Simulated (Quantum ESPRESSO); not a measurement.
# Li2O: optical spectrum from first principles, part 2 of 3

Aim: the dielectric function of Li2O, and the optical constants that follow from it.

Quantum ESPRESSO 7.5; DFT, PBE, plane waves with norm-conserving potentials (PseudoDojo), scalar-relativistic, independent-particle optical response without local fields and without the non-local commutator.

So far. Step 2 (Ground state): There is a gap, 5.02 eV on this mesh (points off the mesh can give less), so no carriers' term is needed.

### Step 3. Ground state with the final occupations

Level of this step: DFT, PBE, plane waves with norm-conserving potentials (PseudoDojo), scalar-relativistic, ground state (Quantum ESPRESSO).

With the gap or the metal settled, the ground state is repeated with the fitting occupations, and the later steps take its density.

scf.in

```
&control
  calculation = 'scf'
  prefix = 'x'
  outdir = './tmp'
  pseudo_dir = './'
  verbosity = 'high'
/
&system
  ibrav = 0
  nat = 3
  ntyp = 2
  ecutwfc = 90
  occupations = 'fixed'
/
&electrons
  conv_thr = 1e-09
  electron_maxstep = 100
/
ATOMIC_SPECIES
  O 1.0 O.upf
  Li 1.0 Li.upf
CELL_PARAMETERS angstrom
  0.000000000000 2.305000000000 2.305000000000
  2.305000000000 0.000000000000 2.305000000000
  2.305000000000 2.305000000000 0.000000000000
ATOMIC_POSITIONS crystal
  O 0.000000000000 0.000000000000 0.000000000000
  Li 0.750000000000 0.750000000000 0.750000000000
  Li 0.250000000000 0.250000000000 0.250000000000
K_POINTS automatic
  8 8 8 0 0 0
```

Run with:

```console
$ mpirun -n 4 pw.x -nk 4 -in scf.in
```

Log:

```text
[banner, memory and clock lines left out]

     using ibrav=0 with symmetry is DISCOURAGED, use correct ibrav instead

     G-vector sticks info

     bravais-lattice index     =            0
     lattice parameter (alat)  =       6.1601  a.u.
     unit-cell volume          =     165.2873 (a.u.)^3
     number of atoms/cell      =            3
     number of atomic types    =            2
     number of electrons       =        12.00
     number of Kohn-Sham states=            6
     kinetic-energy cutoff     =      90.0000  Ry
     charge density cutoff     =     360.0000  Ry
     scf convergence threshold =      1.0E-09
     mixing beta               =       0.7000
     number of iterations used =            8  plain     mixing
     Exchange-correlation= PBE
                           (   1   4   3   4   0   0   0)

     celldm(1)=   6.160058  celldm(2)=   0.000000  celldm(3)=   0.000000
     celldm(4)=   0.000000  celldm(5)=   0.000000  celldm(6)=   0.000000

     crystal axes: (cart. coord. in units of alat)
               a(1) = (   0.000000   0.707107   0.707107 )
               a(2) = (   0.707107   0.000000   0.707107 )
               a(3) = (   0.707107   0.707107   0.000000 )

     reciprocal axes: (cart. coord. in units 2 pi/alat)
               b(1) = ( -0.707107  0.707107  0.707107 )
               b(2) = (  0.707107 -0.707107  0.707107 )
               b(3) = (  0.707107  0.707107 -0.707107 )

     ./O.upf
     Pseudo is Norm-conserving + core correction, Zval =  6.0
     Generated using ONCVPSP code by D. R. Hamann
     Using radial grid of  936 points,  5 beta functions with:
                l(1) =   0
                l(2) =   0
                l(3) =   1
                l(4) =   1
                l(5) =   2

     ./Li.upf
     Pseudo is Norm-conserving, Zval =  3.0
     Generated using ONCVPSP code by D. R. Hamann
     Using radial grid of 1944 points,  4 beta functions with:
                l(1) =   0
                l(2) =   0
                l(3) =   1
                l(4) =   1

     atomic species   valence    mass     pseudopotential
     O                 6.00     1.00000     O ( 1.00)
     Li                3.00     1.00000     Li( 1.00)

     48 Sym. Ops., with inversion, found

                                    s                        frac. trans.

     [... symmetry matrices left out ...]
   Cartesian axes

     site n.     atom                  positions (alat units)
         1        O      tau(   1) = (   0.0000000   0.0000000   0.0000000  )
         2        Li     tau(   2) = (   1.0606602   1.0606602   1.0606602  )
         3        Li     tau(   3) = (   0.3535534   0.3535534   0.3535534  )

   Crystallographic axes

     site n.     atom                  positions (cryst. coord.)
         1        O      tau(   1) = (  0.0000000  0.0000000  0.0000000  )
         2        Li     tau(   2) = (  0.7500000  0.7500000  0.7500000  )
         3        Li     tau(   3) = (  0.2500000  0.2500000  0.2500000  )

     number of k points=    29
                       cart. coord. in units 2pi/alat
        k(    1) = (   0.0000000   0.0000000   0.0000000), wk =   0.0039062
        k(    2) = (   0.0883883   0.0883883  -0.0883883), wk =   0.0312500
        k(    3) = (   0.1767767   0.1767767  -0.1767767), wk =   0.0312500
        k(    4) = (   0.2651650   0.2651650  -0.2651650), wk =   0.0312500
        k(    5) = (  -0.3535534  -0.3535534   0.3535534), wk =   0.0156250
        k(    6) = (   0.1767767   0.0000000   0.0000000), wk =   0.0234375
        k(    7) = (   0.2651650   0.0883883  -0.0883883), wk =   0.0937500
        k(    8) = (   0.3535534   0.1767767  -0.1767767), wk =   0.0937500
        k(    9) = (  -0.2651650  -0.4419417   0.4419417), wk =   0.0937500
        k(   10) = (  -0.1767767  -0.3535534   0.3535534), wk =   0.0937500
        k(   11) = (  -0.0883883  -0.2651650   0.2651650), wk =   0.0937500
        k(   12) = (   0.0000000  -0.1767767   0.1767767), wk =   0.0468750
        k(   13) = (   0.3535534   0.0000000   0.0000000), wk =   0.0234375
        k(   14) = (   0.4419417   0.0883883  -0.0883883), wk =   0.0937500
        k(   15) = (  -0.1767767  -0.5303301   0.5303301), wk =   0.0937500
        k(   16) = (  -0.0883883  -0.4419417   0.4419417), wk =   0.0937500
[...]
cryst. coord.
[...]
k(   22) = (   0.1250000   0.2500000   0.3750000), wk =   0.0937500
        k(   23) = (   0.1250000   0.2500000  -0.5000000), wk =   0.1875000
        k(   24) = (   0.1250000   0.2500000  -0.3750000), wk =   0.0937500
        k(   25) = (   0.1250000   0.3750000  -0.5000000), wk =   0.0937500
        k(   26) = (   0.1250000   0.3750000  -0.3750000), wk =   0.1875000
        k(   27) = (   0.1250000   0.3750000  -0.2500000), wk =   0.0937500
        k(   28) = (   0.1250000  -0.5000000  -0.3750000), wk =   0.0468750
        k(   29) = (   0.2500000  -0.5000000  -0.2500000), wk =   0.0234375

     Dense  grid:    19195 G-vectors     FFT dimensions: (  40,  40,  40)

     Initial potential from superposition of free atoms

     starting charge      11.9909, renormalised to      12.0000
     Starting wfcs are    8 randomized atomic wfcs

     Self-consistent Calculation

     iteration #  1     ecut=    90.00 Ry     beta= 0.70
     Davidson diagonalization with overlap

            47 MiB given to the printing process from OS
            16 MiB allocation reported by mallinfo(arena+hblkhd)
------------------
     ethr =  1.00E-02,  avg # of iterations =  2.0

     total energy              =     -61.90869985 Ry
     estimated scf accuracy    <       0.48645049 Ry

     iteration #  2     ecut=    90.00 Ry     beta= 0.70
     Davidson diagonalization with overlap

            56 MiB given to the printing process from OS
            22 MiB allocation reported by mallinfo(arena+hblkhd)
------------------
     ethr =  4.05E-03,  avg # of iterations =  2.8

     total energy              =     -62.02812442 Ry
     estimated scf accuracy    <       0.64831356 Ry

     iteration #  3     ecut=    90.00 Ry     beta= 0.70
     Davidson diagonalization with overlap

            57 MiB given to the printing process from OS
            23 MiB allocation reported by mallinfo(arena+hblkhd)
------------------
     ethr =  4.05E-03,  avg # of iterations =  2.0

     total energy              =     -62.13571511 Ry
     estimated scf accuracy    <       0.00445511 Ry

     iteration #  4     ecut=    90.00 Ry     beta= 0.70
     Davidson diagonalization with overlap

            57 MiB given to the printing process from OS
            23 MiB allocation reported by mallinfo(arena+hblkhd)
------------------
     ethr =  3.71E-05,  avg # of iterations =  3.8

     total energy              =     -62.13866475 Ry
     estimated scf accuracy    <       0.00955152 Ry

     iteration #  5     ecut=    90.00 Ry     beta= 0.70
     Davidson diagonalization with overlap

            58 MiB given to the printing process from OS
            24 MiB allocation reported by mallinfo(arena+hblkhd)
------------------
     ethr =  3.71E-05,  avg # of iterations =  2.0

     total energy              =     -62.13857909 Ry
     estimated scf accuracy    <       0.00141326 Ry

     iteration #  6     ecut=    90.00 Ry     beta= 0.70
     Davidson diagonalization with overlap

            59 MiB given to the printing process from OS
            24 MiB allocation reported by mallinfo(arena+hblkhd)
------------------
     ethr =  1.18E-05,  avg # of iterations =  2.0

     total energy              =     -62.13904676 Ry
     estimated scf accuracy    <       0.00016353 Ry

     iteration #  7     ecut=    90.00 Ry     beta= 0.70
     Davidson diagonalization with overlap

            59 MiB given to the printing process from OS
            25 MiB allocation reported by mallinfo(arena+hblkhd)
------------------
     ethr =  1.36E-06,  avg # of iterations =  1.1

     total energy              =     -62.13903856 Ry
     estimated scf accuracy    <       0.00004134 Ry

     iteration #  8     ecut=    90.00 Ry     beta= 0.70
     Davidson diagonalization with overlap

            60 MiB given to the printing process from OS
            26 MiB allocation reported by mallinfo(arena+hblkhd)
------------------
     ethr =  3.44E-07,  avg # of iterations =  2.0

     total energy              =     -62.13904571 Ry
     estimated scf accuracy    <       0.00000055 Ry

     iteration #  9     ecut=    90.00 Ry     beta= 0.70
     Davidson diagonalization with overlap

            60 MiB given to the printing process from OS
            26 MiB allocation reported by mallinfo(arena+hblkhd)
------------------
     ethr =  4.59E-09,  avg # of iterations =  3.0

     total energy              =     -62.13904591 Ry
     estimated scf accuracy    <       0.00000137 Ry

     iteration # 10     ecut=    90.00 Ry     beta= 0.70
     Davidson diagonalization with overlap

            61 MiB given to the printing process from OS
            27 MiB allocation reported by mallinfo(arena+hblkhd)
------------------
     ethr =  4.59E-09,  avg # of iterations =  2.0

     total energy              =     -62.13904614 Ry
     estimated scf accuracy    <          7.4E-09 Ry

     iteration # 11     ecut=    90.00 Ry     beta= 0.70
     Davidson diagonalization with overlap

            61 MiB given to the printing process from OS
            27 MiB allocation reported by mallinfo(arena+hblkhd)
------------------
     ethr =  6.13E-11,  avg # of iterations =  3.2

     total energy              =     -62.13904615 Ry
     estimated scf accuracy    <       0.00000001 Ry

     iteration # 12     ecut=    90.00 Ry     beta= 0.70
     Davidson diagonalization with overlap

            61 MiB given to the printing process from OS
            27 MiB allocation reported by mallinfo(arena+hblkhd)
------------------
     ethr =  6.13E-11,  avg # of iterations =  1.6

     total energy              =     -62.13904614 Ry
     estimated scf accuracy    <       0.00000003 Ry

     iteration # 13     ecut=    90.00 Ry     beta= 0.70
     Davidson diagonalization with overlap

            61 MiB given to the printing process from OS
            27 MiB allocation reported by mallinfo(arena+hblkhd)
------------------
     ethr =  6.13E-11,  avg # of iterations =  2.0

     total energy              =     -62.13904614 Ry
     estimated scf accuracy    <          2.1E-09 Ry

     iteration # 14     ecut=    90.00 Ry     beta= 0.70
     Davidson diagonalization with overlap

            61 MiB given to the printing process from OS
            27 MiB allocation reported by mallinfo(arena+hblkhd)
------------------
     ethr =  1.76E-11,  avg # of iterations =  2.0

     End of self-consistent calculation

          k = 0.0000 0.0000 0.0000 (  2421 PWs)   bands (ev):

   -40.0915 -39.7556 -12.5582   2.8421   2.8421   2.8421

     occupation numbers
     1.0000   1.0000   1.0000   1.0000   1.0000   1.0000

          k = 0.0884 0.0884-0.0884 (  2370 PWs)   bands (ev):

   -40.0767 -39.7666 -12.5286   2.3322   2.7700   2.7700

     occupation numbers
     1.0000   1.0000   1.0000   1.0000   1.0000   1.0000

          k = 0.1768 0.1768-0.1768 (  2385 PWs)   bands (ev):

   -40.0355 -39.7985 -12.4533   1.2910   2.6062   2.6062

     occupation numbers
     1.0000   1.0000   1.0000   1.0000   1.0000   1.0000

          k = 0.2652 0.2652-0.2652 (  2400 PWs)   bands (ev):

   -39.9763 -39.8483 -12.3721   0.4073   2.4550   2.4550

     occupation numbers
     1.0000   1.0000   1.0000   1.0000   1.0000   1.0000

          k =-0.3536-0.3536 0.3536 (  2392 PWs)   bands (ev):

   -39.9110 -39.9098 -12.3366   0.0713   2.3957   2.3957

     occupation numbers
     1.0000   1.0000   1.0000   1.0000   1.0000   1.0000

          k = 0.1768 0.0000 0.0000 (  2373 PWs)   bands (ev):

   -40.0724 -39.7696 -12.5193   2.4450   2.6135   2.6135

     occupation numbers
     1.0000   1.0000   1.0000   1.0000   1.0000   1.0000

          k = 0.2652 0.0884-0.0884 (  2384 PWs)   bands (ev):

   -40.0417 -39.7927 -12.4604   1.6421   2.3941   2.5451

     occupation numbers
     1.0000   1.0000   1.0000   1.0000   1.0000   1.0000

     [... further k points left out ...]

     highest occupied level (ev):     2.8421

!    total energy              =     -62.13904614 Ry
     estimated scf accuracy    <          2.3E-10 Ry

     The total energy is the sum of the following terms:
     one-electron contribution =     -24.48187214 Ry
     hartree contribution      =      14.99751114 Ry
     xc contribution           =     -15.35548207 Ry
     ewald contribution        =     -37.29920307 Ry

     convergence has been achieved in  14 iterations

     XML data file, charge density, pseudopotentials, collected wavefunctions

                                        0.00s GPU  (     365 calls)
```

Run time: 4 s. Hardware: 4 MPI ranks of Arm Neoverse V1, shared host; peak memory 0.06 GiB; 16 s of CPU time.

### Step 4. Bands on the whole mesh, 12×12×12

At the fixed density, many empty bands are solved on the mesh of the response, since the spectrum sums over them.

This step: DFT, PBE, plane waves with norm-conserving potentials (PseudoDojo), scalar-relativistic, bands at fixed density (Quantum ESPRESSO 7.5).

nscf.in, as its differences from scf.in of step 3:

```diff
@@ -1,3 +1,3 @@
 &control
-  calculation = 'scf'
+  calculation = 'nscf'
   prefix = 'x'
@@ -5,3 +5,2 @@
   pseudo_dir = './'
-  verbosity = 'high'
 /
@@ -13,2 +12,5 @@
   occupations = 'fixed'
+  nbnd = 19
+  nosym = .true.
+  noinv = .true.
 /
@@ -17,2 +19,3 @@
   electron_maxstep = 100
+  diago_full_acc = .true.
 /
@@ -30,2 +33,2 @@
 K_POINTS automatic
-  8 8 8 0 0 0
+  12 12 12 0 0 0
```

Run with:

```console
$ mpirun -n 4 pw.x -nk 4 -in nscf.in
```

Log:

```text
[banner, memory and clock lines left out]

     Atomic positions and unit cell read from directory:

     G-vector sticks info

     bravais-lattice index     =            0
     lattice parameter (alat)  =       6.1601  a.u.
     unit-cell volume          =     165.2873 (a.u.)^3
     number of atoms/cell      =            3
     number of atomic types    =            2
     number of electrons       =        12.00
     number of Kohn-Sham states=           19
     kinetic-energy cutoff     =      90.0000  Ry
     charge density cutoff     =     360.0000  Ry
     Exchange-correlation= PBE
                           (   1   4   3   4   0   0   0)

     celldm(1)=   6.160058  celldm(2)=   0.000000  celldm(3)=   0.000000
     celldm(4)=   0.000000  celldm(5)=   0.000000  celldm(6)=   0.000000

     crystal axes: (cart. coord. in units of alat)
               a(1) = (   0.000000   0.707107   0.707107 )
               a(2) = (   0.707107   0.000000   0.707107 )
               a(3) = (   0.707107   0.707107   0.000000 )

     reciprocal axes: (cart. coord. in units 2 pi/alat)
               b(1) = ( -0.707107  0.707107  0.707107 )
               b(2) = (  0.707107 -0.707107  0.707107 )
               b(3) = (  0.707107  0.707107 -0.707107 )

     ./O.upf
     Pseudo is Norm-conserving + core correction, Zval =  6.0
     Generated using ONCVPSP code by D. R. Hamann
     Using radial grid of  936 points,  5 beta functions with:
                l(1) =   0
                l(2) =   0
                l(3) =   1
                l(4) =   1
                l(5) =   2

     ./Li.upf
     Pseudo is Norm-conserving, Zval =  3.0
     Generated using ONCVPSP code by D. R. Hamann
     Using radial grid of 1944 points,  4 beta functions with:
                l(1) =   0
                l(2) =   0
                l(3) =   1
                l(4) =   1

     atomic species   valence    mass     pseudopotential
     O                 6.00     1.00000     O ( 1.00)
     Li                3.00     1.00000     Li( 1.00)

     No symmetry found

   Cartesian axes

     site n.     atom                  positions (alat units)
         1        O      tau(   1) = (   0.0000000   0.0000000   0.0000000  )
         2        Li     tau(   2) = (   1.0606602   1.0606602   1.0606602  )
         3        Li     tau(   3) = (   0.3535534   0.3535534   0.3535534  )

     number of k points=  1728

     Number of k-points >= 100: set verbosity='high' to print them.

     Dense  grid:    19195 G-vectors     FFT dimensions: (  40,  40,  40)

     The potential is recalculated from file :

     Starting wfcs are    8 randomized atomic wfcs +   11 random wfcs

     Band Structure Calculation
     Davidson diagonalization with overlap

     ethr =  8.33E-12,  avg # of iterations = 27.1

     End of band structure calculation

     Number of k-points >= 100: set verbosity='high' to print the bands.

     highest occupied, lowest unoccupied level (ev):     2.8420    7.8608

     XML data file, pseudopotentials, collected wavefunctions

                                        0.00s GPU  (   12621 calls)

[... left out ...]
ulation
     Davidson diagonalization with overlap

     ethr =  8.33E-12,  avg # of iterations = 27.1

     End of band structure calculation

     Number of k-points >= 100: set verbosity='high' to print the bands.

     highest occupied, lowest unoccupied level (ev):     2.8420    7.8608

     XML data file, pseudopotentials, collected wavefunctions

                                        0.00s GPU  (   12621 calls)
```

Wall time 2.9 min (4 MPI ranks); peak memory 0.05 GiB; 12 min of CPU time.

(Continued in part 3 of 3.)

[Machine, clock, banner and «Message from routine» lines are left out of the logs.]

[Logs are printed without paths, hosts, clocks, repeated set-up lines and the standing remarks that a program may print on its own settings, such as how far it seeks lower states.]

[Hosts, paths, dates, database ids (printed as entryN), source tags and the programs' standing remarks are cut or masked in the printed files.]
